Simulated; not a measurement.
## Electron–phonon scattering in Ce2In8Pt (P4/mmm)

How good a conductor is Ce2In8Pt (P4/mmm) when only phonons scatter, and how much computing does the answer need?

Program: an electronic-structure code. Level of theory: DFT PBEsol, scalar-relativistic, plane waves, PAW, the trivalent lanthanide norm-conserving with 4f in the core; PAW set nc+soft_1. Results are calculated unless marked as measured.

**Measured values to reproduce.**

For Ce2PtIn8 (125 microgram In self-flux crystal), “Fermi-surface topology of the heavy-fermion system Ce2PtIn8” (2019, arxiv:1906.00700) gives, by relaxation calorimetry: Sommerfeld coefficient γ (electronic specific heat coefficient after subtracting impurity …) 500 mJ/(mol K²).

This is a report of a sequence of runs, with most program output left out.

## 1. The structure

Symmetry: P4/mmm, No. 123, tetragonal system. The conventional cell has a = 4.736 Å, b = 4.736 Å, c = 12.165 Å, α = 90.00°, β = 90.00°, γ = 90.00°. Nearest to Ce lie 12 In at 3.27 to 3.35 Å. Nearest to In lie 2 Pt at 2.80 Å and 3 In at 2.99 to 3.24 Å and 2 Ce at 3.27 Å. Nearest to In lie 4 Ce at 3.32 Å and 8 In at 3.35 Å. In has 8 In at 3.24 to 3.35 Å and 4 Ce at 3.35 Å nearest. Nearest to Pt lie 8 In at 2.80 Å. Farther neighbours are not listed.

## 2. Relaxation

Lattice constant and positions set the bands and the force constants, so the cell is relaxed first.

input.yaml reads:

```yaml
crystal:
  lattice:
    - [4.73561084, 0.0, 0.0]
    - [0.0, 4.73561084, 0.0]
    - [0.0, 0.0, 12.16539606]
  atoms:
    - { symbol: Ce, position: [0.0, 0.0, 0.69179467] }
    - { symbol: Ce, position: [0.0, 0.0, 0.30820533] }
    - { symbol: In, position: [0.5, 0.0, 0.8769427] }
    - { symbol: In, position: [0.0, 0.5, 0.8769427] }
    - { symbol: In, position: [0.5, 0.0, 0.1230573] }
    - { symbol: In, position: [0.0, 0.5, 0.1230573] }
    - { symbol: In, position: [0.5, 0.0, 0.5] }
    - { symbol: In, position: [0.0, 0.5, 0.5] }
    - { symbol: In, position: [0.5, 0.5, 0.69488261] }
    - { symbol: In, position: [0.5, 0.5, 0.30511739] }
    - { symbol: Pt, position: [0.0, 0.0, 0.0] }
kpoints:
  mp_grid: { grid: [6, 6, 2] }
hamiltonian:
  xc: pbesol
  pseudopotentials:
    kind: paw
    paw:
      Ce: "pseudopotentials/pbe/nc/lanthanide_3plus/Ce.nc.paw"
      folder: soft_1
    xc_functional: pbe
scf:
  occupations: { method: gaussian, width: 0.1 }
output:
  forces: true
  stress: true
  eigenvalues: true
relax:
  adjacent_minimum: "off"
  f_tol: 0.005
  max_steps: 80
  cell: { stress_tol: 0.05 }
```

The run is started by

```sh
dft run input.yaml --threads 8 --pin off --max-ram 20480MiB --backend cpu --events-out ev --progress --plain --runs-dir out
```

Elapsed: 49 s, on 8 threads of Arm Neoverse V1, shared host; peak memory 2.3 GiB; 6.3 min of CPU time.

The files freeze the 4f shell of Ce into the core, so its moment is left out.

The steps of the relaxation:

```tsv
step	energy less that of the first step (eV)	largest force component (eV/Å)	pressure (GPa)	volume (Å³)
1	0.0000	0.1037	-1.34	272.82
2	-0.0119	0.1401	1.27	263.54
3	-0.0351	0.0228	-0.05	267.72
4	-0.0353	0.0083	0.00	267.64
5	-0.0354	0.0010	0.01	267.59
6*	-0.0353	0.0010	0.00	267.59
```

Relaxation steps marked * repeat the geometry before them on a plane-wave basis chosen anew for their cell, so energy and pressure can jump there.

The run keeps the 16 symmetry operations that it works with, so distortions that break them were not tested.

```tsv
conventional cell, symmetrised	before	after	change
a (Å)	4.736	4.685	-1.1 %
b (Å)	4.736	4.685	-1.1 %
c (Å)	12.165	12.193	+0.2 %
volume (Å³/atom)	24.80	24.33	-1.9 %
```

The atoms that moved most (Å, as changes of fractional coordinates times the final cell):

```tsv
atom	dx	dy	dz	length
In10	0.000	0.000	0.035	0.035
In9	0.000	0.000	-0.035	0.035
In4	0.000	0.000	0.006	0.006
In3	0.000	0.000	0.006	0.006
In6	0.000	0.000	-0.006	0.006
In5	0.000	0.000	-0.006	0.006
Ce1	0.000	0.000	0.006	0.006
Ce2	0.000	0.000	-0.006	0.006
```

This step gave:

```yaml
pressure: 0.004838 GPa
volume_per_atom: 24.33 Å³/atom
metallic_on_mesh: yes
gap_on_the_k_mesh: 0 eV
```

The largest force is now 9.8e-4 eV/Å and the largest stress component 0.014 GPa.

## 3. Relaxing tightly for phonons

Phonons are second derivatives about the minimum, so the remaining forces must be small: the thresholds are tightened.

input.yaml, the sections that differ from step 2:

```yaml
crystal:
  lattice:
    - [4.6847444995, 0.0, 0.0]
    - [0.0, 4.6847444995, 0.0]
    - [0.0, 0.0, 12.1926385861]
  atoms:
    - { symbol: Ce, position: [0.0, 0.0, 0.6922572473] }
    - { symbol: Ce, position: [0.0, 0.0, 0.3077427527] }
    - { symbol: In, position: [0.5, 0.0, 0.8774254244] }
    - { symbol: In, position: [0.0, 0.5, 0.8774254244] }
    - { symbol: In, position: [0.5, 0.0, 0.1225745756] }
    - { symbol: In, position: [0.0, 0.5, 0.1225745756] }
    - { symbol: In, position: [0.5, 0.0, 0.5] }
    - { symbol: In, position: [0.0, 0.5, 0.5] }
    - { symbol: In, position: [0.5, 0.5, 0.6920305463] }
    - { symbol: In, position: [0.5, 0.5, 0.3079694537] }
    - { symbol: Pt, position: [0.0, 0.0, 0.0] }
scf:
  occupations: { method: methfessel_paxton, width: 0.2 }
relax:
  adjacent_minimum: "off"
  f_tol: 0.001
  max_steps: 60
  cell: { stress_tol: 0.01 }
# kpoints, hamiltonian, output: as in step 2
```

Elapsed: 35 s, on 8 threads; peak memory 2.3 GiB.

Little changed from the start: no atom moved by 0.005 Å and no cell edge by 0.1 %.

This step gave:

| Item | Value |
| --- | --- |
| pressure | 5.51e-4 GPa |
| volume per atom | 24.32 Å³/atom |

The largest force is now 6.4e-4 eV/Å and the largest stress component 0.0016 GPa, small enough for phonons.

## 4. Phonons by linear response: q 2×2×1, k 4×4×2

Couplings are defined for a stable lattice alone, so phonons come first.

input.yaml reads:

```yaml
crystal:
  lattice:
    - [4.6839864556, 0.0, 0.0]
    - [0.0, 4.6839864556, 0.0]
    - [0.0, 0.0, 12.1947339726]
  atoms:
    - { symbol: Ce, position: [0.0, 0.0, 0.6922112754] }
    - { symbol: Ce, position: [0.0, 0.0, 0.3077887246] }
    - { symbol: In, position: [0.5, 0.0, 0.8774444951] }
    - { symbol: In, position: [0.0, 0.5, 0.8774444951] }
    - { symbol: In, position: [0.5, 0.0, 0.1225555049] }
    - { symbol: In, position: [0.0, 0.5, 0.1225555049] }
    - { symbol: In, position: [0.5, 0.0, 0.5] }
    - { symbol: In, position: [0.0, 0.5, 0.5] }
    - { symbol: In, position: [0.5, 0.5, 0.6919258206] }
    - { symbol: In, position: [0.5, 0.5, 0.3080741794] }
    - { symbol: Pt, position: [0.0, 0.0, 0.0] }
kpoints:
  mp_grid: { grid: [4, 4, 2] }
hamiltonian:
  xc: pbesol
  pseudopotentials:
    kind: paw
    paw:
      Ce: "pseudopotentials/pbe/nc/lanthanide_3plus/Ce.nc.paw"
      folder: soft_1
    xc_functional: pbe
scf:
  occupations: { method: methfessel_paxton, width: 0.2 }
output:
  eigenvalues: true
phonons:
  method: dfpt
  qmesh: [2, 2, 1]
  temperatures: { t_max: 1000, t_step: 50 }
  qpath:
    path:
      - [[0.0, 0.0, 0.0], [0.0, 0.5, 0.0], [0.5, 0.5, 0.0], [0.0, 0.0, 0.0], [0.0, 0.0, 0.5], [0.0, 0.5, 0.5], [0.5, 0.5, 0.5], [0.0, 0.0, 0.5]]
      - [[0.0, 0.5, 0.0], [0.0, 0.5, 0.5]]
      - [[0.5, 0.5, 0.0], [0.5, 0.5, 0.5]]
    npoints: 10
```

Wall time 16 min (8 threads); peak memory 10 GiB; 1.9 h of CPU time.

Numbers from this step:

* zero point energy: 0.2014 eV/cell
* share of imaginary modes in the plain interpolation between solved wavevectors: 0
* highest frequency, solved or plainly interpolated: 177.3 cm⁻¹
* Debye temperature (second moment): 196 K

Solved on the 2×2×1 mesh alone; all other wavevectors are interpolated, and an axis with one point has no dispersion of its own. Phonon branches along the path, in cm⁻¹:

```tsv
point	branch 1	branch 2	branch 3	branch 4	branch 30	branch 31	branch 32	branch 33
Γ	0	0	0	45	154	162	168	168
halfway	32	34	47	51	155	158	164	166
X	43	46	51	55	154	156	159	163
halfway	37	45	50	53	159	160	169	172
M	20	33	37	44	164	164	176	177
halfway	40	46	46	50	157	159	164	170
Γ	0	0	0	45	154	162	168	168
halfway	13	13	22	37	156	163	168	168
Z	24	24	26	26	157	165	168	168
halfway	32	38	45	46	152	158	165	166
R	35	48	50	61	154	157	160	163
halfway	32	49	49	52	159	162	169	172
A	20	34	36	42	165	165	176	177
halfway	41	41	46	48	157	158	162	171
Z	24	24	26	26	157	165	168	168
jump to X	43	46	51	55	154	156	159	163
halfway	38	47	50	57	154	157	159	163
R	35	48	50	61	154	157	160	163
jump to M	20	33	37	44	164	164	176	177
halfway	20	33	37	43	164	164	176	177
A	20	34	36	42	165	165	176	177
```

Among the solved wavevectors the lowest mode, translations apart, is 20.2 cm⁻¹, so these are real on this k mesh.

## 5. Resistivity: q 2×2×1, k 4×4×2, scattering 8×8×8

The cheapest meshes give a first estimate and the cost of a run.

Changes to input.yaml since step 4:

```diff
@@ -41 +41,6 @@
     npoints: 10
+  electrical_resistivity:
+    mesh: [8, 8, 8]
+    temperatures: [20.0, 50.0, 80.0, 100.0, 150.0, 200.0, 273.0, 300.0, 400.0, 500.0, 600.0, 800.0]
+  superconductivity: { mesh: [8, 8, 8], eliashberg_equations: false }
+  electron_occupations: "off"
```

The job ended after 28 min (8 threads; peak memory 10 GiB).

This step gave:

```yaml
resistivity_at_300_k: 26.36 μΩ cm, mean of the axes
coupling_constant_lambda: 0.396
density_of_states_at_the_fermi_level: 1.881 states/eV a spin and cell
log_mean_phonon_energy_omega_log: 9.03 meV
transport_coupling_constant_lambda_tr: 0.418, 0.418, 0.3814 (xx, yy, zz)
drude_plasma_energy: 4.967, 4.967, 3.548 eV (xx, yy, zz)
resistivity_times_mean_free_path: 16.35, 16.35, 28.33 × 10⁻¹⁶ Ω m² (xx, yy, zz)
second_moment_phonon_energy_omega: 10.95 meV
```

The Eliashberg function α²F by phonon energy; read off at these points:

```tsv
phonon energy (meV)	α²F	α²F tr
0.09	0	0
0.60	0	0
1.29	3.0e-4	2.0e-4
1.80	0.0011	8.0e-4
2.49	0.005	0.0038
3.01	0.0138	0.0132
3.69	0.0228	0.0238
4.21	0.0366	0.0372
4.72	0.0738	0.0762
5.41	0.0757	0.0812
5.93	0.138	0.145
6.61	0.161	0.170
7.13	0.122	0.111
7.82	0.134	0.157
8.33	0.113	0.111
8.50	0.231	0.235
8.85	0.189	0.203
9.19	0.243	0.276
9.53	0.159	0.165
9.88	0.238	0.239
10.05	0.225	0.238
10.74	0.188	0.219
11.25	0.112	0.125
11.42	0.201	0.213
11.94	0.0996	0.107
12.11	0.212	0.208
12.45	0.130	0.135
13.14	0.0878	0.0914
13.66	0.0259	0.0252
14.17	0.0916	0.098
14.86	0.114	0.115
15.38	0.113	0.107
16.06	0.123	0.111
16.58	0.100	0.0917
17.26	0.117	0.122
17.78	0.048	0.0464
18.30	0.177	0.165
18.98	0.038	0.0308
19.50	0.0802	0.0709
20.18	0.0712	0.0619
20.70	0.0454	0.0389
21.39	0.0295	0.0307
21.90	0.0115	0.0132
```

Resistivity, by row:

```tsv
T (K)	ρ_xx (μΩ cm)	ρ_yy	ρ_zz	ρ by Ziman's lowest order, mean	ρ by relaxation times, mean	within 2 % of the coarser mesh
20	0.2043	0.2043	0.3712	0.3559	0.2606	no
50	2.065	2.065	3.643	2.831	2.542	no
80	4.384	4.384	7.871	5.763	5.444	no
100	5.892	5.892	10.68	7.699	7.356	no
150	9.539	9.539	17.58	12.48	12.02	no
200	13.13	13.13	24.48	17.26	16.65	no
273	18.37	18.37	34.68	24.31	23.45	no
300	20.31	20.31	38.48	26.93	25.98	no
400	27.47	27.47	52.56	36.63	35.31	no
500	34.56	34.56	66.47	46.24	44.54	no
600	41.57	41.57	80.11	55.71	53.6	no
800	55.41	55.41	106.4	74.27	71.29	no
```

By its own test the run is not converged in the mesh. λ = 0.396 and 26.4 μΩ cm at 300 K. The run's own test puts 72 % between its two finest meshes on the component of the resistivity at 300 K that moves most, so it is not converged. By the run's own test λ moves by 311 % between its two finest scattering meshes.

(Continued in part 2 of 2.)

[Logs are printed without paths, hosts, clocks, repeated set-up lines and the standing remarks that a program may print on its own settings, such as how far it seeks lower states.]

[Hosts, paths, dates, database ids (printed as entryN), source tags and the programs' standing remarks are cut or masked in the printed files.]
